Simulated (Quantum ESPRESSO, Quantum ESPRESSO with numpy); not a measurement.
# NaF (Villiaumite): band edges, effective masses and transport, part 4 of 4

Wanted: the gap, valleys, effective masses and constant-relaxation-time transport of NaF (Villiaumite).

Quantum ESPRESSO 7.5; DFT PBEsol, scalar-relativistic, plane waves, PseudoDojo norm-conserving pseudopotentials.

So far, gap on the ground-state mesh (eV): step 2 (a first look on a coarse mesh) 6.18.

## Step 6: Transport from the interpolated bands

The bands are interpolated by star functions and summed on a fine mesh. With rigid bands and one relaxation time τ, the Seebeck coefficient is free of τ and the conductivities scale with it.

This step: DFT PBEsol, scalar-relativistic, plane waves, PseudoDojo norm-conserving pseudopotentials (Quantum ESPRESSO with numpy post-processing).

This step gave:

```yaml
hole_density_of_states_mass_at_300_k: 12.9 m_e, all valleys
electron_density_of_states_mass_at_300_k: 0.557 m_e, all valleys; rough where light
gap_used: 6.180 eV
```

Rigid bands, constant relaxation time; rows that the mesh does not resolve are left out; x, y and z agree. Transport, by row, the first 40 of 48 rows:

| T (K) | doping (cm^-3, + holes) | mu - E_VBM (eV) | S x (uV/K) | sigma/tau x (1/(Ω m s)) | kappa_e/tau x (W/(m K s)) | S² sigma/tau x (W/(m K² s)) | R_H, B along z (cm³/C) | Lorenz number (1e-8 V²/K²) | conductivity mass (m_e) | minority/majority carriers | mean S with tau ~ 1/DOS (uV/K) |
| --- | --- | --- | --- | --- | --- | --- | --- | --- | --- | --- | --- |
| 300 | -1.00e21 | 6.784 | -17.8 | 4.36e19 | 3.17e14 | 1.38e10 | -0.00624 | 2.43 | 0.647 | 1.30e-114 | -8.5 |
| 300 | -3.00e20 | 6.46 | -38.3 | 1.40e19 | 1.00e14 | 2.06e10 | -0.0208 | 2.38 | 0.602 | 1.20e-108 | -22 |
| 300 | -1.00e20 | 6.313 | -76.4 | 4.86e18 | 3.23e13 | 2.84e10 | -0.0624 | 2.22 | 0.58 | 1.00e-105 | -52.8 |
| 300 | -3.00e19 | 6.232 | -148 | 1.46e18 | 8.88e12 | 3.20e10 | -0.208 | 2.03 | 0.579 | 7.90e-104 | -112.5 |
| 300 | -1.00e19 | 6.188 | -229.7 | 4.87e17 | 2.84e12 | 2.57e10 | -0.625 | 1.94 | 0.578 | 1.30e-102 | -186.2 |
| 300 | -3.00e18 | 6.151 | -328.1 | 1.47e17 | 8.36e11 | 1.58e10 | -2.08 | 1.9 | 0.577 | 1.80e-101 | -280.9 |
| 300 | -1.00e18 | 6.12 | -421.1 | 4.89e16 | 2.77e11 | 8.67e9 | -6.25 | 1.89 | 0.576 | 1.80e-100 | -372.8 |
| 300 | -1.00e17 | 6.06 | -618.8 | 4.90e15 | 2.76e10 | 1.87e9 | -62.5 | 1.88 | 0.576 | 1.80e-98 | -569.9 |
| 300 | 1.00e17 | 0.2419 | 1022 | 4.18e14 | 2.33e9 | 4.36e8 | 97.8 | 1.86 | 6.75 | 1.80e-98 | 966.6 |
| 300 | 1.00e18 | 0.1823 | 823.6 | 4.18e15 | 2.33e10 | 2.83e9 | 9.78 | 1.86 | 6.75 | 1.80e-100 | 768.2 |
| 300 | 3.00e18 | 0.1539 | 728.9 | 1.25e16 | 7.00e10 | 6.66e9 | 3.26 | 1.86 | 6.75 | 2.00e-101 | 673.5 |
| 300 | 1.00e19 | 0.1227 | 625.2 | 4.18e16 | 2.34e11 | 1.63e10 | 0.978 | 1.86 | 6.75 | 1.80e-102 | 569.9 |
| 300 | 3.00e19 | 0.0942 | 530.7 | 1.25e17 | 7.01e11 | 3.53e10 | 0.326 | 1.87 | 6.75 | 2.00e-103 | 475.4 |
| 300 | 1.00e20 | 0.0625 | 427.5 | 4.17e17 | 2.34e12 | 7.62e10 | 0.0978 | 1.87 | 6.76 | 1.80e-104 | 372.5 |
| 300 | 3.00e20 | 0.0327 | 334.4 | 1.25e18 | 7.05e12 | 1.40e11 | 0.0326 | 1.88 | 6.78 | 1.80e-105 | 280 |
| 300 | 1.00e21 | -0.0036 | 235.9 | 4.12e18 | 2.38e13 | 2.29e11 | 0.00973 | 1.93 | 6.84 | 1.40e-106 | 183.3 |
| 600 | -1.00e21 | 6.78 | -35.5 | 4.34e19 | 6.21e14 | 5.49e10 | -0.00624 | 2.38 | 0.649 | 4.20e-57 | -19 |
| 600 | -3.00e20 | 6.452 | -74.5 | 1.40e19 | 1.88e14 | 7.75e10 | -0.0208 | 2.24 | 0.605 | 7.90e-54 | -48 |
| 600 | -1.00e20 | 6.298 | -135.7 | 4.80e18 | 5.87e13 | 8.83e10 | -0.0624 | 2.04 | 0.587 | 4.70e-52 | -100.9 |
| 600 | -3.00e19 | 6.197 | -224.8 | 1.45e18 | 1.66e13 | 7.33e10 | -0.208 | 1.91 | 0.583 | 1.10e-50 | -183.3 |
| 600 | -1.00e19 | 6.129 | -314.8 | 4.84e17 | 5.41e12 | 4.80e10 | -0.624 | 1.86 | 0.582 | 1.20e-49 | -270.1 |
| 600 | -3.00e18 | 6.062 | -416.8 | 1.45e17 | 1.61e12 | 2.53e10 | -2.08 | 1.85 | 0.582 | 1.50e-48 | -370.9 |
| 600 | -1.00e18 | 6.004 | -511 | 4.85e16 | 5.35e11 | 1.27e10 | -6.25 | 1.84 | 0.581 | 1.40e-47 | -464.6 |
| 600 | -1.00e17 | 5.885 | -709.2 | 4.85e15 | 5.35e10 | 2.44e9 | -62.5 | 1.84 | 0.581 | 1.40e-45 | -662.6 |
| 600 | 1.00e17 | 0.5443 | 1122 | 3.67e14 | 3.93e9 | 4.62e8 | 98.6 | 1.78 | 7.68 | 1.40e-45 | 1056 |
| 600 | 1.00e18 | 0.4252 | 923.3 | 3.67e15 | 3.93e10 | 3.13e9 | 9.86 | 1.78 | 7.68 | 1.40e-47 | 857.6 |
| 600 | 3.00e18 | 0.3684 | 828.6 | 1.10e16 | 1.18e11 | 7.56e9 | 3.29 | 1.78 | 7.68 | 1.50e-48 | 762.9 |
| 600 | 1.00e19 | 0.3061 | 724.9 | 3.67e16 | 3.93e11 | 1.93e10 | 0.986 | 1.79 | 7.68 | 1.40e-49 | 659.2 |
| 600 | 3.00e19 | 0.2492 | 630.3 | 1.10e17 | 1.18e12 | 4.37e10 | 0.329 | 1.79 | 7.68 | 1.50e-50 | 564.6 |
| 600 | 1.00e20 | 0.1867 | 526.8 | 3.66e17 | 3.93e12 | 1.02e11 | 0.0986 | 1.79 | 7.69 | 1.40e-51 | 461.1 |
| 600 | 3.00e20 | 0.129 | 432.7 | 1.10e18 | 1.18e13 | 2.05e11 | 0.0329 | 1.79 | 7.71 | 1.50e-52 | 367.1 |
| 600 | 1.00e21 | 0.0638 | 330.9 | 3.63e18 | 3.92e13 | 3.97e11 | 0.00985 | 1.8 | 7.77 | 1.30e-53 | 265.7 |
| 900 | -1.00e21 | 6.774 | -52.9 | 4.32e19 | 9.02e14 | 1.21e11 | -0.00625 | 2.32 | 0.652 | 9.10e-38 | -29.9 |
| 900 | -3.00e20 | 6.439 | -106.3 | 1.38e19 | 2.65e14 | 1.57e11 | -0.0208 | 2.12 | 0.61 | 2.30e-35 | -73.1 |
| 900 | -1.00e20 | 6.27 | -179.1 | 4.73e18 | 8.35e13 | 1.52e11 | -0.0624 | 1.96 | 0.595 | 6.00e-34 | -138.8 |
| 900 | -3.00e19 | 6.145 | -274.1 | 1.43e18 | 2.42e13 | 1.08e11 | -0.208 | 1.87 | 0.591 | 1.00e-32 | -229.7 |
| 900 | -1.00e19 | 6.051 | -366.1 | 4.78e17 | 7.95e12 | 6.41e10 | -0.625 | 1.85 | 0.589 | 1.00e-31 | -320.2 |
| 900 | -3.00e18 | 5.954 | -468.9 | 1.44e17 | 2.37e12 | 3.16e10 | -2.08 | 1.84 | 0.589 | 1.20e-30 | -422.4 |
| 900 | -1.00e18 | 5.868 | -563.3 | 4.79e16 | 7.90e11 | 1.52e10 | -6.25 | 1.83 | 0.589 | 1.10e-29 | -516.6 |
| 900 | -1.00e17 | 5.689 | -761.6 | 4.79e15 | 7.90e10 | 2.78e9 | -62.5 | 1.83 | 0.589 | 1.10e-27 | -714.8 |

Mean of the diagonal. The Seebeck coefficient by p-type doping:

| p-type doping (cm^-3) | 300 K (μV/K) | 600 K (μV/K) | 900 K (μV/K) |
| --- | --- | --- | --- |
| 1.0e17 | 1022 | 1122 | 1178 |
| 1.0e18 | 824 | 923 | 980 |
| 3.0e18 | 729 | 829 | 885 |
| 1.0e19 | 625 | 725 | 781 |
| 3.0e19 | 531 | 630 | 687 |
| 1.0e20 | 428 | 527 | 583 |
| 3.0e20 | 334 | 433 | 488 |
| 1.0e21 | 236 | 331 | 386 |

The density of states has structure finer than the step of the table below, so its rows give means over 0.5 eV, whole bins alone (the curve runs from -1.5 to 7.66 eV). Peaks (eV: height): -1.18: 8.26, -0.30: 10.6.

Table of density of states by energy, zero at the valence-band maximum; means over each step:

| energy (eV) | density of states (states/eV/cell) |
| --- | --- |
| -1.0 | 3.11 |
| -0.5 | 5.86 |
| 0.0 | 1.99 |
| 0.5 | 0 |
| 1.0 | 0 |
| 1.5 | 0 |
| 2.0 | 0 |
| 2.5 | 0 |
| 3.0 | 0 |
| 3.5 | 0 |
| 4.0 | 0 |
| 4.5 | 0 |
| 5.0 | 0 |
| 5.5 | 0 |
| 6.0 | 0.00188 |
| 6.5 | 0.0436 |
| 7.0 | 0.0818 |

Settings: bands on 24×24×24 points, 2526 star functions (5 a point), sums on 120×120×120; no shift of the gap.

The thermal density-of-states mass of electrons, 0.56 mₑ, agrees with 0.56 mₑ from the curvature and the valley count.

## Step 7: Results

| Property | Result |
| --- | --- |
| gap | 6.180 eV, direct |
| valence-band maximum | Γ |
| conduction-band minimum | Γ |
| electron masses (mₑ) | 0.56, 0.56, 0.56 |
| hole masses along [100], from the top branch down (mₑ) | 6.26, 6.26, 1.06 |
| hole masses along [111], from the top branch down (mₑ) | 8.21, 8.21, 0.982 |
| Seebeck coefficient at 300 K, n-type 1e19 cm⁻³ (x, y, z) | -230, -230, -230 µV/K |
| Seebeck coefficient at 300 K, p-type 1e19 cm⁻³ (x, y, z) | 625, 625, 625 µV/K |

In words: NaF (Villiaumite) has a direct gap of 6.18 eV at this level, from Γ to Γ, with conductivity masses of 0.56 mₑ (from the curvature) for electrons and 6.8 mₑ (thermal average) for holes. The conduction valley is nearly isotropic. The valence top is 3-fold degenerate, so holes have several branches whose masses depend on direction. At 1e20 cm⁻³ and 300 K the power factor over τ is larger for holes, by a factor of 2.7; equal relaxation times are assumed, which favours heavy bands. Between 1e17 and 1e18 cm⁻³ the Seebeck coefficient of holes falls by 198 µV/K, the (k/e) ln 10 = 198 µV/K a decade of a non-degenerate gas. Holes this heavy tend to trap themselves as small polarons, for which band transport fails. Holes in wide-gap halides tend to trap themselves and hop, and such crystals are hard to dope, so the p-type rows are formal. Semilocal functionals usually give gaps that are too small, and light masses that are too light along with them. Without spin–orbit coupling the valence top is threefold; the coupling would split off one band and change the heavy-hole masses.

Measured cost of this study's runs, whether or not they are used above (Quantum ESPRESSO's pw.x, PBEsol, NaF, 2 atoms, cutoff 88 Ry), all on 4 MPI ranks of Arm Neoverse V1, shared host:

| run | k-mesh | dense mesh | wall time |
| --- | --- | --- | --- |
| SCF | 6×6×6 | – | 2.5 s |
| SCF | 8×8×8 | – | 4.4 s |
| states at fixed density | 24×24×24 | 24×24×24 | 29 s |
| bands at fixed density | – | – | 8.8 s |

Each time is that of one step. Some steps read the files of earlier runs, which need not all be listed here.

[Launcher and loader lines and one remark on files are left out of these logs.]

[Logs are printed without paths, hosts, clocks, repeated set-up lines and the standing remarks that a program may print on its own settings, such as how far it seeks lower states.]

[Hosts, paths, dates, database ids (printed as entryN), source tags and the programs' standing remarks are cut or masked in the printed files.]
